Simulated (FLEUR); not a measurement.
# How all numerical settings together moves the magnetism of NaCrO2

Aim: see how far the moments of NaCrO2 move with all numerical settings together, and what each rung costs.

Program: FLEUR MaX-R8.1. Level of theory: PBE with U = 3 eV, J = 0.9 eV on Cr d; all-electron FLAPW, Dirac cores, scalar-relativistic bands. Results are calculated unless marked as measured.

This is a report of a sequence of runs, with most program output left out.

## Step 1: Set-up

Symmetry: R-3m, No. 166, trigonal system. The conventional cell has a = 2.991 Å, b = 2.991 Å, c = 15.762 Å, α = 90.00°, β = 90.00°, γ = 120.00°. Na has 6 O at 2.34 Å nearest. Nearest to Cr lie 6 O at 2.02 Å. Nearest to O lie 3 Cr at 2.02 Å and 3 Na at 2.34 Å. Farther neighbours and most contacts between anions are not listed.

The cell comes from a database of computed structures and need not be the stable phase.

## Step 2: Rung 1 (Kmax 2.86 1/bohr, mesh 4×4×4), start ferro +

Kmax, the angular cutoffs and the mesh rise along the ladder, not all at every rung.

inpgen writes inp.xml from crystal.txt; cutoffs, mixing, functional, smearing and local orbitals are then set in the file. The k list default-1 (kpts.xml, not shown) is a Γ-centred 4×4×4 mesh; where the ranks do not divide the number of points, some are split in two of half the weight.

Contents of inp.xml:

```
<?xml version="1.0" encoding="UTF-8" standalone="no"?>
<fleurInput fleurInputVersion="0.39">
   <comment>
      NaCrO2
   </comment>
   <calculationSetup>
      <cutoffs Kmax="2.86" Gmax="8.6" GmaxXC="8.6" numbands="0"/>
      <scfLoop itmax="130" minDistance="0.0001" maxIterBroyd="15" imix="Anderson" alpha="0.05" precondParam="0.0" spinf="2.0" sdNocoIR="T"/>
      <coreElectrons ctail="T" frcor="F" kcrel="0" coretail_lmax="0"/>
      <xcFunctional name="pbe" relativisticCorrections="F"/>
      <magnetism jspins="2"/>
      <soc l_soc="F" theta="0.0" phi="0.0" spav="F"/>
      <expertModes spex="0" secvar="F"/>
      <geometryOptimization l_f="F" forcealpha="1.0" forcemix="BFGS" epsdisp="0.00001" epsforce="0.00001"/>
      <ldaU l_linMix="F" mixParam="0.05" spinf="1.0"/>
   </calculationSetup>
   <cell>
      <bzIntegration valenceElectrons="35.0" mode="hist" fermiSmearingEnergy="0.00183747">
         <kPointListSelection listName="default-1"/>
         <xi:include xmlns:xi="http://www.w3.org/2001/XInclude" href="kpts.xml"> </xi:include>
      </bzIntegration>
      <xi:include xmlns:xi="http://www.w3.org/2001/XInclude" href="sym.xml"> </xi:include>
      <bulkLattice scale="1.0">
         <bravaisMatrix>
            <row-1>    2.8259005881939228     1.6315344652407662     9.9288296766646784</row-1>
            <row-2>   -2.8259005881939228     1.6315344652407662     9.9288296766646784</row-2>
            <row-3>    0.0000000000000000    -3.2630689306516074     9.9288296766457798</row-3>
         </bravaisMatrix>
      </bulkLattice>
   </cell>
   <atomSpecies>
      <species name="Sodium (Na)" element="Na" atomicNumber="11">
         <mtSphere radius="2.8" gridPoints="1201" logIncrement="0.0092"/>
         <atomicCutoffs lmax="6" lnonsphr="4"/>
         <electronConfig flipSpins="F">
            <coreConfig>(1s1/2)</coreConfig>
            <valenceConfig>(2s1/2) (2p1/2) (2p3/2) (3s1/2)</valenceConfig>
            <stateOccupation state="(3s1/2)" spinUp="0.500000" spinDown="0.500000"/>
         </electronConfig>
         <energyParameters s="3" p="3" d="3" f="4"/>
         <lo type="SCLO" l="0" n="2" eDeriv="0"/>
         <lo type="SCLO" l="1" n="2" eDeriv="0"/>
      </species>
      <species name="Chromium (3.000" element="Cr" atomicNumber="24">
         <mtSphere radius="2.37" gridPoints="1015" logIncrement="0.0115"/>
         <atomicCutoffs lmax="6" lnonsphr="4"/>
         <electronConfig flipSpins="F">
            <coreConfig>(1s1/2) (2s1/2) (2p1/2) (2p3/2)</coreConfig>
            <valenceConfig>(3s1/2) (3p1/2) (3p3/2) (4s1/2) (3d3/2) (3d5/2)</valenceConfig>
            <stateOccupation state="(4s1/2)" spinUp="0.5" spinDown="0.5"/>
            <stateOccupation state="(3d3/2)" spinUp="1.0" spinDown="1.0"/>
            <stateOccupation state="(3d5/2)" spinUp="3.0" spinDown="0.0"/>
         </electronConfig>
         <energyParameters s="4" p="4" d="3" f="4"/>
         <ldaU l="2" U="3.0" J="0.9" l_amf="F"/>
         <lo type="SCLO" l="0" n="3" eDeriv="0"/>
         <lo type="SCLO" l="1" n="3" eDeriv="0"/>
      </species>
      <species name="Oxygen (O)" element="O" atomicNumber="8">
         <mtSphere radius="1.34" gridPoints="571" logIncrement="0.0185"/>
         <atomicCutoffs lmax="6" lnonsphr="4"/>
         <electronConfig flipSpins="F">
            <coreConfig>(1s1/2)</coreConfig>
            <valenceConfig>(2s1/2) (2p1/2) (2p3/2)</valenceConfig>
            <stateOccupation state="(2p1/2)" spinUp="0.666667" spinDown="0.666667"/>
            <stateOccupation state="(2p3/2)" spinUp="1.333333" spinDown="1.333333"/>
         </electronConfig>
         <energyParameters s="2" p="2" d="3" f="4"/>
      </species>
   </atomSpecies>
   <atomGroups>
      <atomGroup species="Sodium (Na)">
         <relPos label="                   1">1.000/2.000 1.000/2.000 1.000/2.000</relPos>
         <force calculate="T" relaxXYZ="TTT"/>
      </atomGroup>
      <atomGroup species="Chromium (3.000">
         <relPos label="                   2">.0000000000 .0000000000 .0000000000</relPos>
         <force calculate="T" relaxXYZ="TTT"/>
      </atomGroup>
      <atomGroup species="Oxygen (O)">
         <relPos label="                   3">.2671962800 .2671962800 .2671962800</relPos>
         <relPos label="                   4">-.2671962800 -.2671962800 -.2671962800</relPos>
         <force calculate="T" relaxXYZ="TTT"/>
      </atomGroup>
   </atomGroups>
   <output dos="F" band="F" slice="F">
      <bandDOS minEnergy="-.5*Htr" maxEnergy="0.5*Htr" sigma="0.015" storeEVData="T"/>
      <plotting iplot="0" polar="F">
         <plot TwoD="T" vec1="  1.0  0.0  0.0" vec2="  0.0  1.0  0.0" vec3="  0.0  0.0  1.0" zero="  0.0  0.0  0.0" file="plot"/>
      </plotting>
      <moessbauerParams electricFieldGradient="F" isomerShift="F" coreHyperfine="F" valenceHyperfine="F"/>
   </output>
</fleurInput>
```

Contents of crystal.txt:

```
NaCrO2
&input film=F cartesian=F /
1.49540219157  0.86337085782  5.25411039590
-1.49540219157  0.86337085782  5.25411039590
0.00000000000  -1.72674171573  5.25411039589
1.8897261246
1.0 1.0 1.0

4
11 0.50000000000  0.50000000000  0.50000000000
24 0.00000000000  0.00000000000  0.00000000000 : 3.000
8 0.26719628000  0.26719628000  0.26719628000
8 0.73280372000  0.73280372000  0.73280372000

&kpt div1=4 div2=4 div3=4 gamma=T /
```

On the command line:

```
OMP_NUM_THREADS=1 inpgen -f crystal.txt > inpgen.log  # inp.xml is then edited as shown
OMP_NUM_THREADS=1 mpirun -n 4 fleur_MPI > fleur.log
```

The job ended after 8.6 s (4 MPI ranks of Arm Neoverse V2, shared host; peak memory 0.24 GiB).

Spin moment in the muffin-tin sphere by atom:

```
atom  spin moment in the muffin-tin sphere (μB)
 Na1                                       0.00
 Cr2                                       2.82
  O3                                       0.01
  O4                                       0.01
```

Read from the output:

| Property | Result |
| --- | --- |
| free energy | -37088.5833 eV |
| program's band gap on this mesh (in a metal only a level spacing) | 2.788 eV |
| magnetization | 3 μB |
| final state | ferromagnetic |

After 23 cycles the largest moment stands at 2.82 μB.

## Step 3: Rung 2 (Kmax 3.52 1/bohr, mesh 6×6×6), start ferro +

The k list default-1 (kpts.xml, not shown) is a Γ-centred 6×6×6 mesh.

inp.xml: that of step 2 with these lines changed.

```diff
@@ -6,3 +6,3 @@
    <calculationSetup>
-      <cutoffs Kmax="2.86" Gmax="8.6" GmaxXC="8.6" numbands="0"/>
+      <cutoffs Kmax="3.52" Gmax="10.6" GmaxXC="10.6" numbands="0"/>
       <scfLoop itmax="130" minDistance="0.0001" maxIterBroyd="15" imix="Anderson" alpha="0.05" precondParam="0.0" spinf="2.0" sdNocoIR="T"/>
@@ -33,3 +33,3 @@
          <mtSphere radius="2.8" gridPoints="1201" logIncrement="0.0092"/>
-         <atomicCutoffs lmax="6" lnonsphr="4"/>
+         <atomicCutoffs lmax="6" lnonsphr="6"/>
          <electronConfig flipSpins="F">
@@ -45,3 +45,3 @@
          <mtSphere radius="2.37" gridPoints="1015" logIncrement="0.0115"/>
-         <atomicCutoffs lmax="6" lnonsphr="4"/>
+         <atomicCutoffs lmax="6" lnonsphr="6"/>
          <electronConfig flipSpins="F">
@@ -60,3 +60,3 @@
          <mtSphere radius="1.34" gridPoints="571" logIncrement="0.0185"/>
-         <atomicCutoffs lmax="6" lnonsphr="4"/>
+         <atomicCutoffs lmax="6" lnonsphr="6"/>
          <electronConfig flipSpins="F">
```

crystal.txt: that of step 2 with these lines changed.

```diff
@@ -14,2 +14,2 @@
 
-&kpt div1=4 div2=4 div3=4 gamma=T /
+&kpt div1=6 div2=6 div3=6 gamma=T /
```

It took 17 s on 4 MPI ranks; peak memory 0.25 GiB; 66 s of CPU time.

Spin moment in the muffin-tin sphere by atom:

```
atom  spin moment in the muffin-tin sphere (μB)
 Na1                                       0.01
 Cr2                                       2.81
  O3                                       0.03
  O4                                       0.03
```

Read from the output:

| Quantity | Value |
| --- | --- |
| free energy | -37109.4519 eV |
| program's band gap on this mesh (in a metal only a level spacing) | 2.957 eV |
| magnetization | 3 μB |
| final state | ferromagnetic |

The largest moment moves by -0.01 μB from rung 1, at 1.9 times its CPU time.

## Step 4: Rung 3 (Kmax 4.4 1/bohr, mesh 8×8×8), start ferro +

The k list default-1 (kpts.xml, not shown) is a Γ-centred 8×8×8 mesh.

inp.xml: that of step 3 with these lines changed.

```diff
@@ -6,3 +6,3 @@
    <calculationSetup>
-      <cutoffs Kmax="3.52" Gmax="10.6" GmaxXC="10.6" numbands="0"/>
+      <cutoffs Kmax="4.4" Gmax="13.2" GmaxXC="13.2" numbands="0"/>
       <scfLoop itmax="130" minDistance="0.0001" maxIterBroyd="15" imix="Anderson" alpha="0.05" precondParam="0.0" spinf="2.0" sdNocoIR="T"/>
@@ -33,3 +33,3 @@
          <mtSphere radius="2.8" gridPoints="1201" logIncrement="0.0092"/>
-         <atomicCutoffs lmax="6" lnonsphr="6"/>
+         <atomicCutoffs lmax="8" lnonsphr="6"/>
          <electronConfig flipSpins="F">
@@ -45,3 +45,3 @@
          <mtSphere radius="2.37" gridPoints="1015" logIncrement="0.0115"/>
-         <atomicCutoffs lmax="6" lnonsphr="6"/>
+         <atomicCutoffs lmax="8" lnonsphr="6"/>
          <electronConfig flipSpins="F">
@@ -60,3 +60,3 @@
          <mtSphere radius="1.34" gridPoints="571" logIncrement="0.0185"/>
-         <atomicCutoffs lmax="6" lnonsphr="6"/>
+         <atomicCutoffs lmax="8" lnonsphr="6"/>
          <electronConfig flipSpins="F">
```

crystal.txt: that of step 3 with these lines changed.

```diff
@@ -14,2 +14,2 @@
 
-&kpt div1=6 div2=6 div3=6 gamma=T /
+&kpt div1=8 div2=8 div3=8 gamma=T /
```

Wall time 60 s (4 MPI ranks); peak memory 0.33 GiB; 4 min of CPU time.

Numbers from this step:

```yaml
free_energy: -37113.9915 eV
program_s_band_gap_on_this_mesh_in_a_metal_only_a_level_spacing: 2.946 eV
magnetization: 3 μB
final_state: ferromagnetic
largest_moment: 2.8 μB
```

The largest moment moves by -0.01 μB from rung 2, at 3.6 times its CPU time.

## Step 5: Rung 4 (Kmax 5.06 1/bohr, mesh 10×10×10), start ferro +

The k list default-1 (kpts.xml, not shown) is a Γ-centred 10×10×10 mesh.

inp.xml: that of step 4 with these lines changed.

```diff
@@ -6,3 +6,3 @@
    <calculationSetup>
-      <cutoffs Kmax="4.4" Gmax="13.2" GmaxXC="13.2" numbands="0"/>
+      <cutoffs Kmax="5.06" Gmax="15.2" GmaxXC="15.2" numbands="0"/>
       <scfLoop itmax="130" minDistance="0.0001" maxIterBroyd="15" imix="Anderson" alpha="0.05" precondParam="0.0" spinf="2.0" sdNocoIR="T"/>
@@ -33,3 +33,3 @@
          <mtSphere radius="2.8" gridPoints="1201" logIncrement="0.0092"/>
-         <atomicCutoffs lmax="8" lnonsphr="6"/>
+         <atomicCutoffs lmax="10" lnonsphr="8"/>
          <electronConfig flipSpins="F">
@@ -45,3 +45,3 @@
          <mtSphere radius="2.37" gridPoints="1015" logIncrement="0.0115"/>
-         <atomicCutoffs lmax="8" lnonsphr="6"/>
+         <atomicCutoffs lmax="10" lnonsphr="8"/>
          <electronConfig flipSpins="F">
@@ -60,3 +60,3 @@
          <mtSphere radius="1.34" gridPoints="571" logIncrement="0.0185"/>
-         <atomicCutoffs lmax="8" lnonsphr="6"/>
+         <atomicCutoffs lmax="10" lnonsphr="8"/>
          <electronConfig flipSpins="F">
```

crystal.txt: that of step 4 with these lines changed.

```diff
@@ -14,2 +14,2 @@
 
-&kpt div1=8 div2=8 div3=8 gamma=T /
+&kpt div1=10 div2=10 div3=10 gamma=T /
```

It took 3.7 min on 4 MPI ranks; peak memory 0.43 GiB; 15 min of CPU time.

Read from the output:

```yaml
free_energy: -37114.5763 eV
program_s_band_gap_on_this_mesh_in_a_metal_only_a_level_spacing: 2.931 eV
magnetization: 3 μB
final_state: ferromagnetic
largest_moment: 2.801 μB
```

The largest moment is that of rung 3, at 3.7 times its CPU time.

## Step 6: A faulty input

An input with a fault is tried, to see how the program answers.

inp.xml: that of step 2 with these lines changed.

```diff
@@ -6,4 +6,4 @@
    <calculationSetup>
-      <cutoffs Kmax="2.86" Gmax="8.6" GmaxXC="8.6" numbands="0"/>
-      <scfLoop itmax="130" minDistance="0.0001" maxIterBroyd="15" imix="Anderson" alpha="0.05" precondParam="0.0" spinf="2.0" sdNocoIR="T"/>
+      <cutoffs Kmax="4.4" Gmax="5.0" GmaxXC="5.0" numbands="0"/>
+      <scfLoop itmax="50" minDistance="0.0001" maxIterBroyd="15" imix="Anderson" alpha="0.05" precondParam="0.0" spinf="2.0" sdNocoIR="T"/>
       <coreElectrons ctail="T" frcor="F" kcrel="0" coretail_lmax="0"/>
@@ -33,3 +33,3 @@
          <mtSphere radius="2.8" gridPoints="1201" logIncrement="0.0092"/>
-         <atomicCutoffs lmax="6" lnonsphr="4"/>
+         <atomicCutoffs lmax="10" lnonsphr="8"/>
          <electronConfig flipSpins="F">
@@ -45,3 +45,3 @@
          <mtSphere radius="2.37" gridPoints="1015" logIncrement="0.0115"/>
-         <atomicCutoffs lmax="6" lnonsphr="4"/>
+         <atomicCutoffs lmax="8" lnonsphr="6"/>
          <electronConfig flipSpins="F">
```

crystal.txt: that of step 2 with these lines changed.

```diff
@@ -14,2 +14,2 @@
 
-&kpt div1=4 div2=4 div3=4 gamma=T /
+&kpt div1=10 div2=10 div3=10 gamma=T /
```

It took 3.3 s on 4 MPI ranks; peak memory 0.24 GiB.

The input passed the program's checks, and the first cycle failed.

The program's message: “Diagonalization via LAPACK failed(zhegvx/dsygvx)”

The fault in the input: a density cutoff under twice Kmax.

The density holds products of basis functions, so Gmax must be at least twice Kmax; three times is usual.

## Step 7: The rungs together

Ladder, by row:

```
rung  Kmax (1/bohr)      mesh  lmax, lnonsphr  state from the first start  moment, first (μB)  CPU time (s), all starts
   1           2.86     4x4x4            6, 4               ferromagnetic               2.819                     34.09
   2           3.52     6x6x6            6, 6               ferromagnetic               2.808                     66.05
   3            4.4     8x8x8            8, 6               ferromagnetic                 2.8                       238
   4           5.06  10x10x10           10, 8               ferromagnetic               2.801                     876.4
```

## Step 8: Results

| Property | Result |
| --- | --- |
| range of the moment in the table, first start | 2.8 to 2.82 μB |
| range of CPU time | 34 s to 15 min |
| first rung from which all stay within 0.03 μB of the last | 1 |

From rung 1 on the result stays within 0.019 μB of the last rung, inside the margin of 0.03 μB set for it, at 3.9 % of the last rung's cost. Only the parallel order fits this cell, so the ladder says nothing of other orders.

[Logs and program files are shortened in this print: banners, set-up blocks, solver, clock and traceback lines can be left out without a mark of their own.]

[Logs are printed without paths, hosts, clocks, repeated set-up lines and the standing remarks that a program may print on its own settings, such as how far it seeks lower states.]

[Hosts, paths, dates, database ids (printed as entryN), source tags and the programs' standing remarks are cut or masked in the printed files.]

[Where a cell is said to come from a database of computed structures, the database is the Materials Project.]
